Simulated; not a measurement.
# Ta2CoO6: parallel and opposed starts, part 2 of 3

A self-consistent run ends on one state, which hangs on the start. Several orders of Ta2CoO6 are therefore started and their energies compared.

Plane-wave spin-polarised DFT; first run at PBEsol with U = 3.5 eV on Co d; each input names its own settings.

So far. Step 2 (Run 1 (ferro ++)): The run ends ferromagnetic, with moments up to 2.56 μB. Step 3 (Order 2, typed as antiferro +−): The run ends antiferromagnetic, with moments up to 2.56 μB.

## Step 4: Start 3: antiferro q=(0,1/2,0) +−+−

Level of this step: PBEsol with U = 3.5 eV on Co d; plane-wave spin-polarised DFT, collinear, default PAW files, self-consistent single point.

Wavevectors q are in fractions of the reciprocal vectors of the first cell as typed.

To compare like with like, the orbital state of the lowest run so far is carried over.

The cell is doubled to 36 atoms to hold this order.

The input, input.yaml:

```yaml
crystal:
  lattice:
    - [4.7358, 0.0, 0.0]
    - [0.0, 9.4716, 0.0]
    - [0.0, 0.0, 9.1708]
  atoms:
    - { symbol: Ta, position: [0.0, 0.0, 0.3304] }
    - { symbol: Ta, position: [0.0, 0.5, 0.3304] }
    - { symbol: Ta, position: [0.5, 0.25, 0.8304] }
    - { symbol: Ta, position: [0.5, 0.75, 0.8304] }
    - { symbol: Ta, position: [0.5, 0.25, 0.1696] }
    - { symbol: Ta, position: [0.5, 0.75, 0.1696] }
    - { symbol: Ta, position: [0.0, 0.0, 0.6696] }
    - { symbol: Ta, position: [0.0, 0.5, 0.6696] }
    - { symbol: Co, position: [0.0, 0.0, 0.0], spin: 3.0 }
    - { symbol: Co, position: [0.0, 0.5, 0.0], spin: -3.0 }
    - { symbol: Co, position: [0.5, 0.25, 0.5], spin: 3.0 }
    - { symbol: Co, position: [0.5, 0.75, 0.5], spin: -3.0 }
    - { symbol: O, position: [0.3109, 0.15545, 0.0] }
    - { symbol: O, position: [0.3109, 0.65545, 0.0] }
    - { symbol: O, position: [0.1891, 0.40545, 0.5] }
    - { symbol: O, position: [0.1891, 0.90545, 0.5] }
    - { symbol: O, position: [0.6891, 0.34455, 0.0] }
    - { symbol: O, position: [0.6891, 0.84455, 0.0] }
    - { symbol: O, position: [0.8109, 0.09455, 0.5] }
    - { symbol: O, position: [0.8109, 0.59455, 0.5] }
    - { symbol: O, position: [0.2967, 0.14835, 0.3255] }
    - { symbol: O, position: [0.2967, 0.64835, 0.3255] }
    - { symbol: O, position: [0.2033, 0.39835, 0.8255] }
    - { symbol: O, position: [0.2033, 0.89835, 0.8255] }
    - { symbol: O, position: [0.7033, 0.35165, 0.3255] }
    - { symbol: O, position: [0.7033, 0.85165, 0.3255] }
    - { symbol: O, position: [0.7967, 0.10165, 0.8255] }
    - { symbol: O, position: [0.7967, 0.60165, 0.8255] }
    - { symbol: O, position: [0.7967, 0.10165, 0.1745] }
    - { symbol: O, position: [0.7967, 0.60165, 0.1745] }
    - { symbol: O, position: [0.7033, 0.35165, 0.6745] }
    - { symbol: O, position: [0.7033, 0.85165, 0.6745] }
    - { symbol: O, position: [0.2033, 0.39835, 0.1745] }
    - { symbol: O, position: [0.2033, 0.89835, 0.1745] }
    - { symbol: O, position: [0.2967, 0.14835, 0.6745] }
    - { symbol: O, position: [0.2967, 0.64835, 0.6745] }
magnetization:
  spin_polarized: true
kpoints:
  mp_grid: { grid: [8, 4, 4] }
hamiltonian:
  xc: pbesol
  hubbard:
    occupation_matrices:
      a4_more:
        matrix:
          - [0.9931, 0.0, 0.0, 0.0, 0.0017]
          - [0.0, 0.9932, 0.003, 0.0, 0.0]
          - [0.0, 0.003, 0.9932, 0.0, 0.0]
          - [0.0, 0.0, 0.0, 0.9974, 0.0]
          - [0.0017, 0.0, 0.0, 0.0, 0.9863]
      a4_less:
        matrix:
          - [0.5018, 0.0, 0.0, 0.0, 0.4208]
          - [0.0, 0.5645, 0.4256, 0.0, 0.0]
          - [0.0, 0.4256, 0.5645, 0.0, 0.0]
          - [0.0, 0.0, 0.0, 0.0432, 0.0]
          - [0.4208, 0.0, 0.0, 0.0, 0.609]
      a5_more:
        matrix:
          - [0.9931, 0.0, 0.0, 0.0, -0.0017]
          - [0.0, 0.9932, -0.003, 0.0, 0.0]
          - [0.0, -0.003, 0.9932, 0.0, 0.0]
          - [0.0, 0.0, 0.0, 0.9974, 0.0]
          - [-0.0017, 0.0, 0.0, 0.0, 0.9863]
      a5_less:
        matrix:
          - [0.5018, 0.0, 0.0, 0.0, -0.4208]
          - [0.0, 0.5645, -0.4256, 0.0, 0.0]
          - [0.0, -0.4256, 0.5645, 0.0, 0.0]
          - [0.0, 0.0, 0.0, 0.0432, 0.0]
          - [-0.4208, 0.0, 0.0, 0.0, 0.609]
    sites:
      - { site: 8, l: d, u_eff: 3.5, starting_ns: [{ spin: up, occupation_matrix: a4_more }, { spin: down, occupation_matrix: a4_less }] }
      - { site: 9, l: d, u_eff: 3.5, starting_ns: [{ spin: up, occupation_matrix: a4_less }, { spin: down, occupation_matrix: a4_more }] }
      - { site: 10, l: d, u_eff: 3.5, starting_ns: [{ spin: up, occupation_matrix: a5_more }, { spin: down, occupation_matrix: a5_less }] }
      - { site: 11, l: d, u_eff: 3.5, starting_ns: [{ spin: up, occupation_matrix: a5_less }, { spin: down, occupation_matrix: a5_more }] }
scf:
  occupations: { method: fermi_dirac, width: 0.1 }
  lower_state_search: "off"
checkpoint:
  write: ground.run
  compress: false
  write_wavefunctions: false
  write_every: 100000
```

The run is started by

```
dft run input.yaml --threads 32 --pin off --max-ram 92160MiB --backend cuda --events-out ev --progress --plain --runs-dir out --max-vram 78GiB
```

Numbers of over 12 decimals in the logs are rounded to 6 here.

The log of the run:

```text
[...]
Crystal: 36 atoms, lattice volume = 411.362 Å³
Basis set: ecut = 420 eV, 8051 PW (Γ)
Bands: 200, of which v1, the nominal top of the filled ones, is band 158 counted from 1 (157 counted from 0)
Symmetry: 4 space group operations
[...]
k-points: 45 of 128 (time reversal used)
[...]
Free energy (F): -112306.032107 eV
[...]
Internal energy: -112306.032102 eV  (E = F + TS)
E sigma→0 (E₀):  -112306.032104 eV
Entropy (-TS):   -0.000005 eV (-0.000 meV/atom)
Fermi energy:    11.206957 eV
[...]
--- Specified on-site occupations, and those of the state reported ---
  electrons in the specified blocks: 28.9848 specified, 28.9899 found
[...]
Occupation matrices written to <dir>
[key lines of the parts left out:]
SCF converged after 14 iterations
Magnetization: -0.0000 μB (158.0000 up, 158.0000 down)
```

Wall time 7.5 s (1 × NVIDIA GB200 with 32 threads of Arm Neoverse V2, shared host); peak memory 2.2 GiB.

Site moment by element, in μB:

| element | atoms | mean | spread (r.m.s.) | least | largest |
| --- | --- | --- | --- | --- | --- |
| Ta | 8 | 0.00 | 0.00 | 0.00 | 0.00 |
| Co | 4 | 0.00 | 2.56 | -2.56 | 2.56 |
| O | 24 | 0.00 | 0.03 | -0.03 | 0.03 |

The atoms farthest from the mean of their element:

| atom | x, y, z (Å) | site moment (μB) |
| --- | --- | --- |
| Co12 | 2.37, 7.10, 4.59 | -2.56 |
| Co11 | 2.37, 2.37, 4.59 | 2.56 |
| Co10 | 0.00, 4.74, 0.00 | -2.56 |
| Co9 | 0.00, 0.00, 0.00 | 2.56 |
| O27 | 3.77, 0.96, 7.57 | 0.03 |
| O29 | 3.77, 0.96, 1.60 | 0.03 |
| O21 | 1.41, 1.41, 2.99 | 0.03 |
| O35 | 1.41, 1.41, 6.19 | 0.03 |

The run ends antiferromagnetic, with moments up to 2.56 μB, 0.482 meV an atom below the first run in free energy.

## Step 5: Start 4: antiferro q=(1/2,1/2,0) +−+−

The density is converged from the given moments; the state reached depends on that start.

To compare like with like, the orbital state of the lowest run so far is carried over.

This order needs a doubled cell of 36 atoms.

This run holds the same structure in another cell (a 4.736 → 9.472 Å, b 9.472 → 6.697 Å, γ 90.0 → 45.0°).

The input, input.yaml:

```yaml
crystal:
  lattice:
    - [9.4716, 0.0, 0.0]
    - [4.7358, 4.7358, 0.0]
    - [0.0, 0.0, 9.1708]
  atoms:
    - { symbol: Ta, position: [0.0, 0.0, 0.3304] }
    - { symbol: Ta, position: [0.5, 0.0, 0.3304] }
    - { symbol: Ta, position: [0.0, 0.5, 0.8304] }
    - { symbol: Ta, position: [0.5, 0.5, 0.8304] }
    - { symbol: Ta, position: [0.0, 0.5, 0.1696] }
    - { symbol: Ta, position: [0.5, 0.5, 0.1696] }
    - { symbol: Ta, position: [0.0, 0.0, 0.6696] }
    - { symbol: Ta, position: [0.5, 0.0, 0.6696] }
    - { symbol: Co, position: [0.0, 0.0, 0.0], spin: 3.0 }
    - { symbol: Co, position: [0.5, 0.0, 0.0], spin: -3.0 }
    - { symbol: Co, position: [0.0, 0.5, 0.5], spin: 3.0 }
    - { symbol: Co, position: [0.5, 0.5, 0.5], spin: -3.0 }
    - { symbol: O, position: [0.0, 0.3109, 0.0] }
    - { symbol: O, position: [0.5, 0.3109, 0.0] }
    - { symbol: O, position: [0.6891, 0.8109, 0.5] }
    - { symbol: O, position: [0.1891, 0.8109, 0.5] }
    - { symbol: O, position: [0.0, 0.6891, 0.0] }
    - { symbol: O, position: [0.5, 0.6891, 0.0] }
    - { symbol: O, position: [0.3109, 0.1891, 0.5] }
    - { symbol: O, position: [0.8109, 0.1891, 0.5] }
    - { symbol: O, position: [0.0, 0.2967, 0.3255] }
    - { symbol: O, position: [0.5, 0.2967, 0.3255] }
    - { symbol: O, position: [0.7033, 0.7967, 0.8255] }
    - { symbol: O, position: [0.2033, 0.7967, 0.8255] }
    - { symbol: O, position: [0.0, 0.7033, 0.3255] }
    - { symbol: O, position: [0.5, 0.7033, 0.3255] }
    - { symbol: O, position: [0.2967, 0.2033, 0.8255] }
    - { symbol: O, position: [0.7967, 0.2033, 0.8255] }
    - { symbol: O, position: [0.2967, 0.2033, 0.1745] }
    - { symbol: O, position: [0.7967, 0.2033, 0.1745] }
    - { symbol: O, position: [0.0, 0.7033, 0.6745] }
    - { symbol: O, position: [0.5, 0.7033, 0.6745] }
    - { symbol: O, position: [0.7033, 0.7967, 0.1745] }
    - { symbol: O, position: [0.2033, 0.7967, 0.1745] }
    - { symbol: O, position: [0.0, 0.2967, 0.6745] }
    - { symbol: O, position: [0.5, 0.2967, 0.6745] }
magnetization:
  spin_polarized: true
kpoints:
  mp_grid: { grid: [4, 8, 4] }
hamiltonian:
  xc: pbesol
  hubbard:
    occupation_matrices:
      a4_more:
        matrix:
          - [0.9929, 0.0, 0.0, 0.0, 0.002]
          - [0.0, 0.9931, 0.003, 0.0, 0.0]
          - [0.0, 0.003, 0.9931, 0.0, 0.0]
          - [0.0, 0.0, 0.0, 0.9973, 0.0]
          - [0.002, 0.0, 0.0, 0.0, 0.9858]
      a4_less:
        matrix:
          - [0.5046, 0.0, 0.0, 0.0004, 0.42]
          - [0.0, 0.5644, 0.4258, 0.0, 0.0]
          - [0.0, 0.4258, 0.5642, 0.0, 0.0]
          - [0.0004, 0.0, 0.0, 0.0433, 0.0005]
          - [0.42, 0.0, 0.0, 0.0005, 0.6088]
      a5_more:
        matrix:
          - [0.9929, 0.0, 0.0, 0.0, -0.002]
          - [0.0, 0.9931, -0.003, 0.0, 0.0]
          - [0.0, -0.003, 0.9931, 0.0, 0.0]
          - [0.0, 0.0, 0.0, 0.9973, 0.0]
          - [-0.002, 0.0, 0.0, 0.0, 0.9858]
      a5_less:
        matrix:
          - [0.5046, 0.0, 0.0, 0.0004, -0.42]
          - [0.0, 0.5644, -0.4258, 0.0, 0.0]
          - [0.0, -0.4258, 0.5642, 0.0, 0.0]
          - [0.0004, 0.0, 0.0, 0.0433, -0.0005]
          - [-0.42, 0.0, 0.0, -0.0005, 0.6088]
    sites:
      - { site: 8, l: d, u_eff: 3.5, starting_ns: [{ spin: up, occupation_matrix: a4_more }, { spin: down, occupation_matrix: a4_less }] }
      - { site: 9, l: d, u_eff: 3.5, starting_ns: [{ spin: up, occupation_matrix: a4_less }, { spin: down, occupation_matrix: a4_more }] }
      - { site: 10, l: d, u_eff: 3.5, starting_ns: [{ spin: up, occupation_matrix: a5_more }, { spin: down, occupation_matrix: a5_less }] }
      - { site: 11, l: d, u_eff: 3.5, starting_ns: [{ spin: up, occupation_matrix: a5_less }, { spin: down, occupation_matrix: a5_more }] }
scf:
  occupations: { method: fermi_dirac, width: 0.1 }
  lower_state_search: "off"
checkpoint:
  write: ground.run
  compress: false
  write_wavefunctions: false
  write_every: 100000
```

The log of the run:

```text
[...]
Free energy (F): -112306.014737 eV
[...]
Internal energy: -112306.014731 eV  (E = F + TS)
E sigma→0 (E₀):  -112306.014734 eV
Entropy (-TS):   -0.000006 eV (-0.000 meV/atom)
Fermi energy:    11.213842 eV
[...]
--- Specified on-site occupations, and those of the state reported ---
  electrons in the specified blocks: 28.9900 specified, 28.9858 found
[...]
Occupation matrices written to <dir>
[key lines of the parts left out:]
SCF converged after 14 iterations
Magnetization: -0.0000 μB (158.0000 up, 158.0000 down)
```

It took 8.6 s on 1 × NVIDIA GB200 with 32 threads; peak memory 2.5 GiB; 2.1 min of CPU time.

The run ends antiferromagnetic, with moments up to 2.56 μB.

## Step 6: Order 5, typed as antiferro q=(0,0,1/2) +−+−

The density is converged from the given moments; the state reached depends on that start.

To compare like with like, the orbital state of the lowest run so far is carried over.

The cell is doubled to 36 atoms to hold this order.

This run holds the same structure in another cell (a 9.472 → 4.736 Å, b 6.697 → 4.736 Å, c 9.171 → 18.342 Å, γ 45.0 → 90.0°).

input.yaml, the sections that differ from step 5:

```yaml
crystal:
  lattice:
    - [4.7358, 0.0, 0.0]
    - [0.0, 4.7358, 0.0]
    - [0.0, 0.0, 18.3416]
  atoms:
    - { symbol: Ta, position: [0.0, 0.0, 0.1652] }
    - { symbol: Ta, position: [0.0, 0.0, 0.6652] }
    - { symbol: Ta, position: [0.5, 0.5, 0.4152] }
    - { symbol: Ta, position: [0.5, 0.5, 0.9152] }
    - { symbol: Ta, position: [0.5, 0.5, 0.0848] }
    - { symbol: Ta, position: [0.5, 0.5, 0.5848] }
    - { symbol: Ta, position: [0.0, 0.0, 0.3348] }
    - { symbol: Ta, position: [0.0, 0.0, 0.8348] }
    - { symbol: Co, position: [0.0, 0.0, 0.0], spin: 3.0 }
    - { symbol: Co, position: [0.0, 0.0, 0.5], spin: -3.0 }
    - { symbol: Co, position: [0.5, 0.5, 0.25], spin: 3.0 }
    - { symbol: Co, position: [0.5, 0.5, 0.75], spin: -3.0 }
    - { symbol: O, position: [0.3109, 0.3109, 0.0] }
    - { symbol: O, position: [0.3109, 0.3109, 0.5] }
    - { symbol: O, position: [0.1891, 0.8109, 0.25] }
    - { symbol: O, position: [0.1891, 0.8109, 0.75] }
    - { symbol: O, position: [0.6891, 0.6891, 0.0] }
    - { symbol: O, position: [0.6891, 0.6891, 0.5] }
    - { symbol: O, position: [0.8109, 0.1891, 0.25] }
    - { symbol: O, position: [0.8109, 0.1891, 0.75] }
    - { symbol: O, position: [0.2967, 0.2967, 0.16275] }
    - { symbol: O, position: [0.2967, 0.2967, 0.66275] }
    - { symbol: O, position: [0.2033, 0.7967, 0.41275] }
    - { symbol: O, position: [0.2033, 0.7967, 0.91275] }
    - { symbol: O, position: [0.7033, 0.7033, 0.16275] }
    - { symbol: O, position: [0.7033, 0.7033, 0.66275] }
    - { symbol: O, position: [0.7967, 0.2033, 0.41275] }
    - { symbol: O, position: [0.7967, 0.2033, 0.91275] }
    - { symbol: O, position: [0.7967, 0.2033, 0.08725] }
    - { symbol: O, position: [0.7967, 0.2033, 0.58725] }
    - { symbol: O, position: [0.7033, 0.7033, 0.33725] }
    - { symbol: O, position: [0.7033, 0.7033, 0.83725] }
    - { symbol: O, position: [0.2033, 0.7967, 0.08725] }
    - { symbol: O, position: [0.2033, 0.7967, 0.58725] }
    - { symbol: O, position: [0.2967, 0.2967, 0.33725] }
    - { symbol: O, position: [0.2967, 0.2967, 0.83725] }
kpoints:
  mp_grid: { grid: [8, 8, 2] }
# magnetization, hamiltonian, scf, checkpoint: as in step 5
```

The log of the run:

```text
[...]
Crystal: 36 atoms, lattice volume = 411.362 Å³
Basis set: ecut = 420 eV, 8029 PW (Γ)
Bands: 200, of which v1, the nominal top of the filled ones, is band 158 counted from 1 (157 counted from 0)
Symmetry: 4 space group operations
k-points: 50 of 128
[...]
Free energy (F): -112306.014153 eV
[...]
Internal energy: -112306.014147 eV  (E = F + TS)
E sigma→0 (E₀):  -112306.014150 eV
Entropy (-TS):   -0.000006 eV (-0.000 meV/atom)
Fermi energy:    11.210981 eV
[...]
--- Specified on-site occupations, and those of the state reported ---
  electrons in the specified blocks: 28.9900 specified, 28.9852 found
[...]
Occupation matrices written to <dir>
[key lines of the parts left out:]
SCF converged after 14 iterations
Magnetization: -0.0000 μB (158.0000 up, 158.0000 down)
```

Wall time 8.4 s (1 × NVIDIA GB200 with 32 threads); peak memory 2.4 GiB.

The run ends antiferromagnetic, with moments up to 2.56 μB.

## Step 7: Order 6, typed as ferro ++

An open shell under U can end in several orbital states, so this order is run again from the occupation matrices of the lowest run so far.

The input, input.yaml:

```yaml
crystal:
  lattice:
    - [4.7358, 0.0, 0.0]
    - [0.0, 4.7358, 0.0]
    - [0.0, 0.0, 9.1708]
  atoms:
    - { symbol: Ta, position: [0.0, 0.0, 0.3304] }
    - { symbol: Ta, position: [0.5, 0.5, 0.8304] }
    - { symbol: Ta, position: [0.5, 0.5, 0.1696] }
    - { symbol: Ta, position: [0.0, 0.0, 0.6696] }
    - { symbol: Co, position: [0.0, 0.0, 0.0], spin: 3.0 }
    - { symbol: Co, position: [0.5, 0.5, 0.5], spin: 3.0 }
    - { symbol: O, position: [0.3109, 0.3109, 0.0] }
    - { symbol: O, position: [0.1891, 0.8109, 0.5] }
    - { symbol: O, position: [0.6891, 0.6891, 0.0] }
    - { symbol: O, position: [0.8109, 0.1891, 0.5] }
    - { symbol: O, position: [0.2967, 0.2967, 0.3255] }
    - { symbol: O, position: [0.2033, 0.7967, 0.8255] }
    - { symbol: O, position: [0.7033, 0.7033, 0.3255] }
    - { symbol: O, position: [0.7967, 0.2033, 0.8255] }
    - { symbol: O, position: [0.7967, 0.2033, 0.1745] }
    - { symbol: O, position: [0.7033, 0.7033, 0.6745] }
    - { symbol: O, position: [0.2033, 0.7967, 0.1745] }
    - { symbol: O, position: [0.2967, 0.2967, 0.6745] }
magnetization:
  spin_polarized: true
kpoints:
  mp_grid: { grid: [8, 8, 4] }
hamiltonian:
  xc: pbesol
  hubbard:
    occupation_matrices:
      a4_more:
        matrix:
          - [0.9929, 0.0, 0.0, 0.0, 0.002]
          - [0.0, 0.9931, 0.003, 0.0, 0.0]
          - [0.0, 0.003, 0.9931, 0.0, 0.0]
          - [0.0, 0.0, 0.0, 0.9973, 0.0]
          - [0.002, 0.0, 0.0, 0.0, 0.9858]
      a4_less:
        matrix:
          - [0.5046, 0.0, 0.0, 0.0004, 0.42]
          - [0.0, 0.5644, 0.4258, 0.0, 0.0]
          - [0.0, 0.4258, 0.5642, 0.0, 0.0]
          - [0.0004, 0.0, 0.0, 0.0433, 0.0005]
          - [0.42, 0.0, 0.0, 0.0005, 0.6088]
      a5_more:
        matrix:
          - [0.9929, 0.0, 0.0, 0.0, -0.002]
          - [0.0, 0.9931, -0.003, 0.0, 0.0]
          - [0.0, -0.003, 0.9931, 0.0, 0.0]
          - [0.0, 0.0, 0.0, 0.9973, 0.0]
          - [-0.002, 0.0, 0.0, 0.0, 0.9858]
      a5_less:
        matrix:
          - [0.5046, 0.0, 0.0, 0.0004, -0.42]
          - [0.0, 0.5644, -0.4258, 0.0, 0.0]
          - [0.0, -0.4258, 0.5642, 0.0, 0.0]
          - [0.0004, 0.0, 0.0, 0.0433, -0.0005]
          - [-0.42, 0.0, 0.0, -0.0005, 0.6088]
    sites:
      - { site: 4, l: d, u_eff: 3.5, starting_ns: [{ spin: up, occupation_matrix: a4_more }, { spin: down, occupation_matrix: a4_less }] }
      - { site: 5, l: d, u_eff: 3.5, starting_ns: [{ spin: up, occupation_matrix: a5_more }, { spin: down, occupation_matrix: a5_less }] }
scf:
  occupations: { method: fermi_dirac, width: 0.1 }
  lower_state_search: "off"
checkpoint:
  write: ground.run
  compress: false
  write_wavefunctions: false
  write_every: 100000
```

The log of the run:

```text
[...]
Crystal: 18 atoms, lattice volume = 205.681 Å³
Basis set: ecut = 420 eV, 4031 PW (Γ)
Bands: 100, of which v1, the nominal top of the filled ones, is band 79 counted from 1 (78 counted from 0)
Symmetry: 8 space group operations
k-points: 75 of 256
[...]
Starting moments: Σ|m| = 6 μB on 2 of 18 sites
[...]
Free energy (F): -56153.007381 eV
[...]
Internal energy: -56153.007378 eV  (E = F + TS)
E sigma→0 (E₀):  -56153.007380 eV
Entropy (-TS):   -0.000003 eV (-0.000 meV/atom)
Fermi energy:    11.207407 eV
[...]
--- Specified on-site occupations, and those of the state reported ---
  electrons in the specified blocks: 14.4950 specified, 14.4923 found
[...]
Occupation matrices written to <dir>
[key lines of the parts left out:]
SCF converged after 14 iterations
Magnetization: 6.0000 μB (82.0000 up, 76.0000 down)
```

Run time: 5.9 s. Hardware: 1 × NVIDIA GB200 with 32 threads; peak memory 1.5 GiB; 1.8 min of CPU time.

The run ends ferromagnetic, with moments up to 2.56 μB.

It ends on the same state as the earlier run of this order.

(Continued in part 3 of 3.)

[Logs and program files are shortened in this print: banners, set-up blocks, solver, clock and traceback lines can be left out without a mark of their own.]

[Logs are printed without paths, hosts, clocks, repeated set-up lines and the standing remarks that a program may print on its own settings, such as how far it seeks lower states.]

[Hosts, paths, dates, database ids (printed as entryN), source tags and the programs' standing remarks are cut or masked in the printed files.]

[Where a cell is said to come from a database of computed structures, the database is the Materials Project.]
